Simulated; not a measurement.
## CoSn (P6/mmm): phonon-mediated transition temperature

The structure is hexagonal, space group P6/mmm (No. 191). Conventional cell: a = 5.296 Å, b = 5.296 Å, c = 4.231 Å, α = 90.00°, β = 90.00°, γ = 120.00°. Co has 6 Sn at 2.61 to 2.65 Å and 4 Co at 2.65 Å nearest. Nearest to Sn lie 6 Co at 2.61 Å. Nearest to Sn lie 6 Co at 2.65 Å. Farther neighbours are not listed.

```
Co Sn
1.0
     5.29613    0.00000    0.00000
    -2.64807    4.58659    0.00000
     0.00000    0.00000    4.23126
Co Sn
3 3
Direct
  0.00000 0.50000 0.00000
  0.50000 0.50000 0.00000
  0.50000 0.00000 0.00000
  0.66667 0.33333 0.50000
  0.33333 0.66667 0.50000
  0.00000 0.00000 0.00000
```

- method: DFT PBE, scalar-relativistic, plane waves, PAW; PAW set soft_1
- program: unnamed code
- settings of one run: cutoff 420 eV, 6×6×6 k-mesh, Methfessel-Paxton occupations, smearing width 0.2 eV, 12×12×12 scattering mesh, 3×3×2 q-mesh, PAW set soft 1
- cost: 6 runs, 65 min in all on 4 threads of Arm Neoverse V2, shared host (the runs of this entry)
- notes: This run has no spin polarisation, although Co can carry a moment. The program’s warnings: eigensolver not converged. The resistivity is not converged: the component that moves most changes by 13 % between the two finest meshes at 300 K. By the run’s own test λ is not converged in the fine mesh: it moves by 19 % between the two finest. The run’s transport test calls it not converged in the mesh; ρ(300 K) moves by 13 % in the component that moves most. These meshes are coarse. μ* is a typed number, phonons are harmonic, and spin fluctuations are left out; with λ this near or under μ*(1 + 0.62 λ), the formulas give Tc only to its order of magnitude, or none.
- meshes: q 3×3×2, k 6×6×6, scattering 12×12×12
- coupling constant λ: 0.166
- log mean phonon energy ħω_log: 16.5 meV

In the last run (PBE, q 3×3×2, k 6×6×6, scattering 12×12×12), with λ = 0.17 and ħω_log = 16.5 meV, Tc at μ* = 0.13 is under 1 mK by the formulas. In that run Allen and Dynes's formula gives no transition above 0.05 K at μ* = 0.10 or more.

[Logs are printed without paths, hosts, clocks, repeated set-up lines and the standing remarks that a program may print on its own settings, such as how far it seeks lower states.]

[Hosts, paths, dates, database ids (printed as entryN), source tags and the programs' standing remarks are cut or masked in the printed files.]
